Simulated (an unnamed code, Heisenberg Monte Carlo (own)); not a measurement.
# NiCl2: the spin model worked by hand

Task: from a short table of exchange couplings for NiCl2, derive the molecular field and what follows from it.

Calculated with the unnamed code; PBE with U = 6 eV on Ni d; plane-wave spin-polarised DFT, collinear, PAW, exchange couplings from one run's states; PAW set soft_1.

The database entry behind the starting cell differs from later determinations by our own check (an axis about 1.8 % long against later determinations), so it need not match the best structure at ambient conditions.

## (1) The structure

It takes space group R-3m (No. 166, trigonal). Conventional cell: a = 3.543 Å, b = 3.543 Å, c = 17.335 Å, α = 90.00°, β = 90.00°, γ = 120.00°. Nearest to Ni lie 6 Cl at 2.50 Å. Cl has 3 Ni at 2.50 Å nearest. Farther neighbours and most contacts between anions are not listed.

## (2) What the run gave

Contents of input.yaml:

```yaml
crystal:
  lattice:
    - [3.543, 2.0455520038, 11.5566666666]
    - [0.0, 2.0455520038, 11.5566666666]
    - [1.7715, -1.0227760018, 11.5566666666]
  atoms:
    - { symbol: Ni, position: [0.0, 0.0, 0.0], spin: 1.7 }
    - { symbol: Ni, position: [0.5, 0.0, 0.0], spin: -1.7 }
    - { symbol: Cl, position: [0.875, 0.25, 0.25] }
    - { symbol: Cl, position: [0.375, 0.25, 0.25] }
    - { symbol: Cl, position: [0.625, 0.75, 0.75] }
    - { symbol: Cl, position: [0.125, 0.75, 0.75] }
magnetization:
  spin_polarized: true
kpoints:
  mp_grid: { grid: [4, 8, 8] }
  band_path:
    path:
      - [0.0, 0.0, 0.0]
      - [0.5, 0.5, 0.5]
      - [0.5, 0.171888279, 0.828111721]
      - [0.156223442, -0.171888279, 0.5]
      - [0.5, 0.0, 0.5]
      - [0.0, 0.0, 0.0]
      - [0.0, -0.3359441395, 0.3359441395]
    npoints: 11
hamiltonian:
  xc: pbe
  hubbard:
    sites: [{ species: Ni, l: d, u_eff: 6.0, starting_ns: occupation_matrices }]
    projectors: ortho-atomic
  pseudopotentials: { kind: paw, paw: { folder: soft_1 } }
scf:
  occupations: { method: fermi_dirac, width: 0.05 }
  lower_state_search: "off"
output:
  write_bands: true
  eigenstates:
    nscf_kmesh: { grid: [6, 12, 12] }
    top_band: c64
    exchange_couplings: { magnetic: [{ species: Ni }] }
checkpoint:
  read: ground.run
```

On the command line:

```sh
$ dft run input.yaml --threads 4 --pin off --max-ram 8192MiB --backend cpu --events-out ev --progress --plain --runs-dir out
```

Numbers of over 12 decimals in the logs are rounded to 6 here.

Output:

```text
[...]
k-point 0 ↑: bands = [... 28 lower, 3.6844, 3.7485, 3.9761, 3.9761, 6.9614, 6.9614, 8.7691, 10.0561, ... 5 higher]
  k-point 1 ↑: bands = [... 28 lower, 3.4797, 3.5887, 3.7789, 3.9341, 6.8637, 6.9573, 9.3598, 10.2746, ... 5 higher]
  k-point 2 ↑: bands = [... 28 lower, 3.1610, 3.3323, 3.5930, 3.8587, 6.8528, 6.9594, 10.0527, 10.3592, ... 5 higher]
  k-point 34 ↓: bands = [... 28 lower, 3.6432, 3.6432, 3.9865, 3.9865, 6.9615, 6.9615, 9.2763, 9.5002, ... 5 higher]
Occupation matrices written to <dir>
[key lines of the parts left out:]
SCF converged after 23 iterations
Magnetization: 0.0000 μB (32.0000 up, 32.0000 down)
Free energy (F): -15998.591901 eV
Fermi energy:    5.363919 eV
```

It took 41 min on 4 threads of Arm Neoverse N1, shared host; peak memory 3.9 GiB.

This run about the antiferromagnetic state, at constrained moments, gave the couplings below. The convention is E = −Σ J_ij e_i·e_j over ordered pairs of unit vectors, so every pair counts twice and J > 0 favours parallel moments. The Ni atoms that carry the moments see the same couplings, so one of them stands for all; s is +1 for neighbours whose moment is parallel in this state and −1 for opposed ones.

```csv
distance (Å),neighbours z,s,J (meV)
3.54,6,+1,0.764
6.13,6,-1,0.00638
6.14,6,+1,0.0114
7.08,6,-1,-0.115
7.09,6,+1,-0.158
7.92,12,-1,-0.012
```

Shells beyond 7.92 Å are left out: from this cut on the running sum stays, over the next shells, within 2.5 % of the sum out to 10.6 Å, so closeness to the program's value is partly built in; the exercise shows the formula.

## (3) Mean-field temperature

In mean field each spin sees h = 2 J₀ m along its own direction, with J₀ = Σ z s J (the 2 comes from counting each pair twice). For classical unit spins m = coth x − 1/x with x = h/k_BT, which is x/3 for small x, so order sets in at k_BT = 2 J₀/3.

| distance (Å) | z × s × J | term (meV) | running J₀ (meV) | 2 J₀/3k_B (K) |
| --- | --- | --- | --- | --- |
| 3.54 | 6 × (+1) × (0.764) | 4.58 | 4.58 | 35.5 |
| 6.13 | 6 × (-1) × (0.00638) | -0.0383 | 4.55 | 35.2 |
| 6.14 | 6 × (+1) × (0.0114) | 0.0684 | 4.61 | 35.7 |
| 7.08 | 6 × (-1) × (-0.115) | 0.690 | 5.30 | 41.0 |
| 7.09 | 6 × (+1) × (-0.158) | -0.948 | 4.36 | 33.7 |
| 7.92 | 12 × (-1) × (-0.012) | 0.144 | 4.50 | 34.8 |

With k_B = 0.08617 meV/K: T = 2 × 4.500 / (3 × 0.08617) = 34.8 K. The program, summing all shells, gives 34.6 K.

## (4) A check against total energies

The energy of a collinear order is −Σ z s J a spin, with the signs s of that order. Summed by program over every pair out to 10.6 Å, against the free energies of self-consistent runs at a smearing of 0.05 eV (meV a magnetic atom, above «antiferro q=(1/2,1/2,1/2) +−»; q in fractions of the reciprocal vectors of the smallest cell):

| typed order | from the couplings | self-consistent | largest moment (μB) |
| --- | --- | --- | --- |
| ferro + | 1.61 | 1.60 | 1.72 |
| antiferro q=(0,0,1/2) +− | 6.31 | 5.99 | 1.72 |
| antiferro q=(0,1/2,1/2) +− | 7.62 | 7.32 | 1.72 |

## (5) What came out

* J₀ from the table: 4.50 meV
* mean-field temperature by hand: 34.8 K
* mean-field temperature of the program: 34.6 K

The table gives J₀ = 4.50 meV and a mean-field temperature of 34.8 K, 0.61 % from the program's value. Summed by distance, the neighbours at 3.54 Å support the order most, with 4.58 meV. The negative terms, 2 of 6, work against the order and lower J₀ by 0.986 meV together. The couplings miss the energies of the other orders by up to 5 %; leaving out the last 1 Å of pairs moves the sums by up to 0.0362 meV. Fluctuations lower the estimate: 19.4 K by Tyablikov, 22.1 K by Monte Carlo (own code), smoothed heat-capacity peak and 23.2 K by its susceptibility peak, against 34.6 K in mean field.

**Limits.** This exercise is set only for crystals whose listed pairs give the program's mean-field value within 4 %, so that agreement is no test of the method. Temperatures are for classical spins of fixed length. The cell is a database entry; whether it is the phase that this substance takes at low temperature was not checked, so the results belong to this structure alone. The program's own search for lower states was off in the run that this rests on.

[Logs and program files are shortened in this print: banners, set-up blocks, solver, clock and traceback lines can be left out without a mark of their own.]

[Logs are printed without paths, hosts, clocks, repeated set-up lines and the standing remarks that a program may print on its own settings, such as how far it seeks lower states.]

[Hosts, paths, dates, database ids (printed as entryN), source tags and the programs' standing remarks are cut or masked in the printed files.]

[Where a cell is said to come from a database of computed structures, the database is the Materials Project.]
